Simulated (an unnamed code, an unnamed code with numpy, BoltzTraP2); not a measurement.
**BeS: polar coupling, polarons and model mobilities**

Aim: how strongly do carriers in BeS couple to the lattice, and what mobility can be expected? The cell was relaxed beforehand at this level; its volume lies 3.3 % under that of the starting entry.

Main program and level: unnamed code; DFT LDA, scalar-relativistic, plane waves, PAW.

The database entry behind the starting cell differs from later determinations by our own check (0.1 to 0.3 % short, probably kX units), so it need not match the best structure at ambient conditions.

## (1) The starting structure

The structure is cubic, space group F-43m (No. 216). Conventional cell: a = 4.796 Å, b = 4.796 Å, c = 4.796 Å, α = 90.00°, β = 90.00°, γ = 90.00°. Nearest to Be lie 4 S at 2.08 Å. Nearest to S lie 4 Be at 2.08 Å. Farther neighbours and most contacts between anions are not listed.

## (2) Tight relaxation

The runs that follow take small differences, which need a base closer to rest than an ordinary relaxation gives.

input.yaml reads:

```yaml
crystal:
  lattice:
    - [0.0, 2.3982014412, 2.3982014412]
    - [2.3982014412, 0.0, 2.3982014412]
    - [2.3982014412, 2.3982014412, 0.0]
  atoms:
    - { symbol: Be, position: [0.0, 0.0, 0.0] }
    - { symbol: S, position: [0.75, 0.75, 0.75] }
kpoints:
  mp_grid: { grid: [8, 8, 8] }
hamiltonian:
  xc: lda
scf:
  occupations: { method: fixed }
output:
  forces: true
  stress: true
  eigenvalues: true
relax:
  adjacent_minimum: "off"
  f_tol: 0.001
  max_steps: 60
  cell: { stress_tol: 0.01 }
```

On the command line:

```console
$ dft run input.yaml --threads 2 --pin off --max-ram 5120MiB --backend cpu --events-out ev --progress --plain --runs-dir out
```

Numbers of over 12 decimals in the logs are rounded to 6 here.

Output:

```text
Engine: dft, aarch64-unknown-linux-gnu
Pseudopotentials: kind: paw
Pseudopotential: Be, paw, valence charge 2, recommended cutoff 420 eV (normal), Be.paw
Pseudopotential: S, paw, valence charge 6, recommended cutoff 420 eV (normal), S.paw
Functional definition: SPW92
  exchange = slater_x
  correlation = pw_c
Crystal: 2 atoms, lattice volume = 27.586 Å³
Basis set: ecut = 420 eV, 537 PW (Γ)
[...]
--- Relaxed structure (1 steps of the walk, 1 accepted, 1 SCFs on fresh bases) ---
  F+E_penalty+E_count = -960.01888968 eV   max|allowed force component| = 1.665e-16 eV/Å   (the final SCF, on the basis selected at the relaxed cell)
  cell:  # Å, volume = 27.5859 Å³
    - [0.0, 2.3982014412, 2.3982014412]
    - [2.3982014412, 0.0, 2.3982014412]
    - [2.3982014412, 2.3982014412, 0.0]
  atoms:
    - { symbol: Be, position: [0.0, 0.0, 0.0] }
    - { symbol: S, position: [0.75, 0.75, 0.75] }
[key lines of the parts left out:]
SCF converged after 5 iterations
Free energy (F): -960.018890 eV
Fermi energy:    5.554331 eV
P = ⅓ Tr σ = -0.0033 GPa (-0.033 kbar)
```

The job ended after 1 s (2 threads of Arm Neoverse V2, shared host; peak memory 0.26 GiB).

Little changed from the start: no atom moved by 0.005 Å and no cell edge by 0.1 %.

Numbers from this step:

```yaml
free_energy: -960.0189 eV
pressure: -0.003343 GPa
energy_per_atom: -480.0094 eV
volume_per_atom: 13.79 Å³
vbm_k: 0, 0, 0
cbm_k: 0, -0.5, -0.5
gap_on_the_ground_state_mesh: 2.825 eV
direct_gap_on_the_ground_state_mesh: 5.501 eV
```

## (3) Effective masses

Central differences along 13 directions give the curvature at each extremum. Two step lengths are used, which the caption names.

input.yaml, the sections that differ from step 2:

```yaml
scf:
  occupations: { method: gaussian, width: 0.01 }
  n_extra_bands: 8
output:
  eigenvalues: true
  eigenstates:
    kpoints:
      - [0.0, -0.5, -0.5]
      - [0.0, -0.496946515, -0.496946515]
      - [0.003053485, -0.5, -0.496946515]
      - [0.003053485, -0.496946515, -0.5]
      - [0.00215914, -0.49784086, -0.49568172]
      - [-0.00215914, -0.49784086, -0.5]
      - [0.00215914, -0.49568172, -0.49784086]
      - [-0.00215914, -0.5, -0.49784086]
      [... 98 more points cut here ...]
checkpoint:
  read: start.run
  write: ck
  compress: false
  write_wavefunctions: false
  write_every: 100000
# crystal, kpoints, hamiltonian: as in step 2
# relax: removed
```

Output:

```text
[...]
Crystal: 2 atoms, lattice volume = 27.586 Å³
Basis set: ecut = 420 eV, 537 PW (Γ)
Bands: 12, of which v1, the nominal top of the filled ones, is band 4 counted from 1 (3 counted from 0)
Symmetry: 24 space group operations
[...]
k-points: 29 of 512 (time reversal used)
[...]
Fermi energy:    6.966598 eV
[...]
--- Band table (eV; the first three rows and the last of 29) ---
  k-point 0: bands = [-8.3427, 5.5543, 5.5543, 5.5543, 11.0549, 11.0549, 11.0549, 11.4956, ... 4 higher]
  k-point 1: bands = [-8.1565, 4.2946, 5.3402, 5.3402, 11.0465, 11.4276, 11.4276, 12.7788, ... 4 higher]
  k-point 2: bands = [-7.6404, 2.1015, 4.9188, 4.9188, 11.0404, 11.9847, 11.9847, 14.8790, ... 4 higher]
  k-point 28: bands = [-5.9807, 1.1808, 1.4449, 1.9822, 11.8777, 13.4166, 13.9229, 14.5042, ... 4 higher]
[key lines of the parts left out:]
SCF converged after 2 iterations
Free energy (F): -960.018890 eV
```

Wall time 1.4 s (2 threads); peak memory 0.24 GiB; 2.7 s of CPU time.

This step gave:

* gap: 2.825 eV
* least direct gap at the extrema: 5.500 eV

Principal masses from central differences at 0.008 and 0.03 1/Å; none where several bands meet, where no mass tensor could be fitted or where the gap at the point is too small for a parabola. Band extrema:

```
      band  point  k1    k2    k3  valleys in the zone  degeneracy  E - E_VBM (eV)  direct gap there (eV)  m1 (m_e)  m2 (m_e)  m3 (m_e)  DOS mass of one valley (m_e)  conductivity mass (m_e)  non-parabolicity (1/eV)
conduction      X   0  -0.5  -0.5                    3           1           2.825                  5.615     0.276     0.276     0.798                         0.393                    0.353                        -
   valence      Γ   0     0     0                    1           3               0                    5.5         -         -         -                             -                        -                        -
```

The refined gap is 2.825 eV, within a few meV of the value on the ground-state mesh. The valence top is threefold here, which spin–orbit coupling would split.

## (4) Deformation potentials

Levels of different cells share no zero. Differences between bands need none; single edges are taken against the potential at the nuclei.

This step: DFT LDA, scalar-relativistic, plane waves, PAW (unnamed code with numpy post-processing).

Numbers from this step:

```yaml
bulk_modulus: 102.4 GPa
conduction_volume_potential: 3.033 eV, from the electrostatic potential at the nuclei
valence_volume_potential: 0.751 eV, from the electrostatic potential at the nuclei
c11: 168.9 GPa
c12: 69.1 GPa
c44: 87.2 GPa
shear_deformation_potential_b: -1.845 eV (Bir-Pikus, valence band at Γ)
shear_deformation_potential_d: -4.735 eV (Bir-Pikus, valence band at Γ)
u_of_the_x_valleys: 8.153 eV, Herring-Vogt Xi_u of that conduction valley
volume_deformation_potential_of_the_gap: 2.282 eV, dE_gap/dlnV
pressure_coefficient_of_the_gap: -22.3 meV/GPa
```

Central differences at +-0.005; hydro per unit volume strain; trig: xy = yz = xz; mean over a degenerate set; potential at the nuclei: smooth potential under a Gaussian of 0.2 Å, mean over atoms; neither reference gives absolute potentials. Deformation, by row:

```
strain        band  point  kx (Å⁻¹)  ky (Å⁻¹)  kz (Å⁻¹)  dE/d(strain), from the electrostatic potential at the nuclei (eV)  the same from the deepest semicore band (eV)  lowest branch less the mean (eV)  highest branch less the mean (eV)
 hydro  conduction      X     -1.31         0         0                                                              3.033                                             -                                 -                                  -
 hydro     valence      Γ         0         0         0                                                              0.751                                             -                                 0                                  0
    zz  conduction      X     -1.31         0         0                                                              0.314                                             -                                 -                                  -
    zz  conduction      X         0         0     -1.31                                                              8.467                                             -                                 -                                  -
    zz     valence      Γ         0         0         0                                                              0.749                                             -                            -3.691                              1.845
  trig  conduction      X     -1.31         0         0                                                               0.01                                             -                                 -                                  -
  trig     valence      Γ         0         0         0                                                              0.001                                             -                             -16.4                              8.201
```

One per cent more volume, by uniform scaling, moves the gap of 2.82 eV by +23 meV.

## (5) Linear response at Γ

The response to fields and displacements at Γ gives ε∞, the Born charges and the optical modes.

This step: DFT LDA, scalar-relativistic, plane waves, PAW (unnamed code).

input.yaml, the sections that differ from step 3:

```yaml
scf:
  occupations: { method: fixed }
output:
  eigenvalues: true
phonons:
  method: dfpt
  dielectric: true
  rigid_motions: translations
# crystal, kpoints, hamiltonian: as in step 3
# checkpoint: removed
```

Output:

```text
[...]
Crystal: 2 atoms, lattice volume = 27.586 Å³
Basis set: ecut = 420 eV, 537 PW (Γ), exchange–correlation on 48×48×48 points (8 copies of the dense FFT grid, shifted against one another)
Bands: 8, of which v1, the nominal top of the filled ones, is band 4 counted from 1 (3 counted from 0)
Symmetry: 24 space group operations
k-points: 95 of 512 (irreducible under 4 space group operations, time reversal used)
[...]
optical modes at Γ + LO–TO along q̂ = [1.0000, 0.0000, 0.0000]:
      ω (cm⁻¹)  modes    IR ((D/Å)²/amu)
[...]
optical modes at Γ + LO–TO along q̂ = [0.0000, 1.0000, 0.0000]:
      ω (cm⁻¹)  modes    IR ((D/Å)²/amu)
        592.90      2            15.5348
        679.82      1             7.7674
  optical modes at Γ + LO–TO along q̂ = [0.0000, 0.0000, 1.0000]:
      ω (cm⁻¹)  modes    IR ((D/Å)²/amu)
        592.90      2            15.5348
        679.82      1             7.7674
[key lines of the parts left out:]
SCF converged after 8 iterations
Free energy (F): -960.018892 eV
Fermi energy:    5.554332 eV
```

The job ended after 7.4 s (2 threads; peak memory 0.34 GiB; 14 s of CPU time).

This step gave:

```
Γ frequencies : 0, 0, 0, 592.9, 592.9, 592.9 cm⁻¹ (negative: imaginary), no LO-TO term
point group   : -43m
```

ε∞:

```
5.43 0.00 0.00
0.00 5.43 0.00
0.00 0.00 5.43
```

ε₀ (ions relaxed, fixed cell):

```
7.14 0.00 0.00
0.00 7.14 0.00
0.00 0.00 7.14
```

Born charge (rows field, columns displacement) (e), principal values of the symmetric part by kind of site:

```
atom  atoms with these values    low  middle   high   mean
 Be1                        1   1.54    1.54   1.54   1.54
  S2                        1  -1.54   -1.54  -1.54  -1.54
```

In full for Be1:

```
1.54 0.00 0.00
0.00 1.54 0.00
0.00 0.00 1.54
```

Transverse modes. Infrared lines, with heights relative to the strongest:

```
position (cm⁻¹)  label  IR intensity ((D/A)^2/amu), degenerate modes summed, relative
            593     T2                                                            100
```

No LO-TO term; unit eigenvectors of the mass-weighted matrix. The modes at Γ (shares of kinetic energy by element, %):

```
mode  frequency (cm⁻¹)  symmetry  Be %  S %
   1               0.0        T2    22   78
   2               0.0        T2    22   78
   3               0.0        T2    22   78
   4             592.9        T2    78   22
   5             592.9        T2    78   22
   6             592.9        T2    78   22
```

Displacements in mode 4 (592.9 cm⁻¹), the largest set to 1:
```
Be1  0.00  1.00  0.00
S2   0.00 -0.28  0.00
```

The ions raise the dielectric constant from 5.43 to 7.14, as means over the axes. At Γ itself the modes leave out the LO-TO term; with it the longitudinal polar modes lie above their transverse partners.

## (6) Polaron and mobility models

The masses and dielectric data now enter closed formulas: Feynman's polaron for polar coupling, and, with the potentials and the stiffness, relaxation times for acoustic, polar and impurity scattering.

This step: DFT LDA, scalar-relativistic, plane waves, PAW (unnamed code with numpy post-processing).

This step gave:

- electron hydrogenic level: 94.3 meV, effective-mass donor or acceptor, conductivity mass and static constant
- electron bohr radius: 10.7 Å
- hole hydrogenic level: 158 meV, effective-mass donor or acceptor, conductivity mass and static constant
- hole bohr radius: 6.4 Å
- Fröhlich estimate of the gap shift: -76.4 meV, zero-point, weak-coupling estimate
- Wannier exciton binding: 102, 59 meV, with eps_inf and with eps_static

Parabolic valleys; elastic rates added, polar scattering with in-scattering (Rode's ladder). Holes at 300 K, model:

```
n = N_ionised (cm^-3)  mobility (cm²/Vs)  |S| (uV/K)  conductivity (S/cm)  power factor (uW/cm K²)
              1.00e15                542        1140               0.0869                    0.113
              1.00e16                504         945                0.807                    0.721
              1.00e17                363         758                 5.81                     3.34
              1.00e18                160         575                 25.6                     8.47
              1.00e19               67.3         386                  108                       16
              1.00e20               54.6         180                  874                     28.3
```

Isotropic Froehlich model, one effective LO mode; binding, v, w, mass and radius near 0 K, while the mobility takes v and w at 300 K. Polarons, by row:

```
 carrier  Froehlich alpha  alpha hw (meV)  Feynman binding energy (meV)     v     w  model mass v²/w² (band masses)  radius (Å)  Hellwarth mobility at 300 K (cm²/Vs)
electron            0.351            29.6                          29.9  2.98   2.9                            1.06        46.4                                   496
    hole            0.555            46.8                          47.3  3.01  2.88                            1.09        23.3                                   180
```

300 K, model. The mobility, hole, mobility by carriers:

```
carriers (cm^-3)  mobility, hole, mobility (cm²/Vs)
          1.0e15                                542
          1.0e16                                504
          1.0e17                                363
          1.0e18                                160
          1.0e19                               67.3
          1.0e20                               54.6
```

Models at n = N_ionised = 1e16 cm^-3; no intervalley or optical deformation scattering. The electron mobility, Hellwarth polaron by temperature:

```
temperature (K)  electron mobility, Hellwarth polaron (cm²/Vs)
            100                                          1.3e5
            150                                           7290
            200                                           1840
            300                                            496
            400                                            265
            500                                            184
            700                                            120
```

Models at n = N_ionised = 1e16 cm^-3; no intervalley or optical deformation scattering. The hole mobility by temperature; values in cm²/Vs:

```
temperature (K)  Hellwarth polaron  acoustic  polar optical  impurity  total
            100              47700     2.0e5          4.2e5      4750   4360
            150               2650     1.1e5          16700      7670   4180
            200                668     69200           3220     10900   2030
            300                180     37700            560     18000    504
            400               96.5     24500            217     25800    208
            500               66.8     17500            120     34300    117
            700               43.8     10600             61     53000   60.2
```

Formulas: α = (e²/4πε₀ħ)(1/ε∞ − 1/ε₀)√(m/2ħω) with the density-of-states mass of one valley; Feynman's variational v and w at temperature (Ōsaka), with Hellwarth's mobility on the conductivity mass; acoustic rate ∝ D² kT g(E)/C; Brooks–Herring impurities; elastic rates added at each energy, and the polar term solved with its in-scattering on Rode's ladder of energies E ± ħω; hydrogenic level 13.6 eV · m/ε₀² on the conductivity mass. The relaxation-time rows were computed again from the same inputs, since a first pass had left out the in-scattering and read low.

The models took:

| Quantity | Value |
| --- | --- |
| masses from | DFT LDA, scalar-relativistic, plane waves, PAW  |
| coupling from | DFT LDA, scalar-relativistic, plane waves, PAW  |
| ε∞ | 5.429  |
| ε static | 7.137  |
| LO energy | 84.29 meV, effective (Hellwarth-Biaggio B) |
| longitudinal modulus | 198.7 GPa |
| potential reference | electrostatic potential at the nuclei  |
| electron DOS mass | 0.393 m_e, one valley and band |
| electron conductivity mass | 0.353 m_e |
| electron valleys or bands | 3  |
| hole DOS mass | 0.981 m_e, one valley and band |
| hole conductivity mass | 0.59 m_e |
| hole valleys or bands | 3  |
| hole deformation potential | 0.75 eV (0.5 at least) |

## (7) Results

```yaml
electron_polaron: α = 0.351, binding 29.9 meV, Hellwarth mobility (polar modes) 496 cm²/Vs at 300 K
hole_polaron: α = 0.555, binding 47.3 meV, Hellwarth mobility (polar modes) 180 cm²/Vs at 300 K
hole_mobility_model_300_k_1e17_cm_minus3: 363 cm²/Vs
electron_hydrogenic_level: 94.3 meV, effective-mass donor or acceptor, conductivity mass and static constant
electron_bohr_radius: 10.7 Å
hole_hydrogenic_level: 158 meV, effective-mass donor or acceptor, conductivity mass and static constant
hole_bohr_radius: 6.4 Å
froehlich_estimate_of_the_gap_shift: -76.4 meV, zero-point, weak-coupling estimate
wannier_exciton_binding: 102, 59 meV, with eps_inf and with eps_static
```

What this shows: The relaxation-time mobilities include in-scattering, computed again from the inputs after a first pass without it. Both carriers couple weakly to the polar modes (α under 1), and a band picture holds. No relaxation-time mobility is given for the electron: the model takes no shear part into its acoustic potential for this edge. The continuum model cannot tell whether a carrier traps itself on a few atoms, as holes do in many halides and oxides. Two models stand side by side: the polaron model dresses the carrier and counts polar modes alone, while the relaxation-time model keeps the bare mass and adds acoustic and impurity scattering, so their mobilities need not agree. Hellwarth's formula also reads low where kT is well under the phonon energy, by about 3kT/2ħω. For holes at 300 K and 1e16 cm⁻³ the polar optical scattering limits the model's mobility. These are closed-form models on parabolic, isotropic bands, good for trends. They leave out intervalley, optical deformation and piezoelectric scattering, so where polar coupling is weak the mobilities can be several times too high, for holes up to ten times. Semilocal functionals usually give gaps that are too small, and light masses that are too light along with them. Without spin–orbit coupling the valence top is threefold; the coupling would split off one band and change the heavy-hole masses.

[Launcher and loader lines and one remark on files are left out of these logs.]

[Logs are printed without paths, hosts, clocks, repeated set-up lines and the standing remarks that a program may print on its own settings, such as how far it seeks lower states.]

[Hosts, paths, dates, database ids (printed as entryN), source tags and the programs' standing remarks are cut or masked in the printed files.]
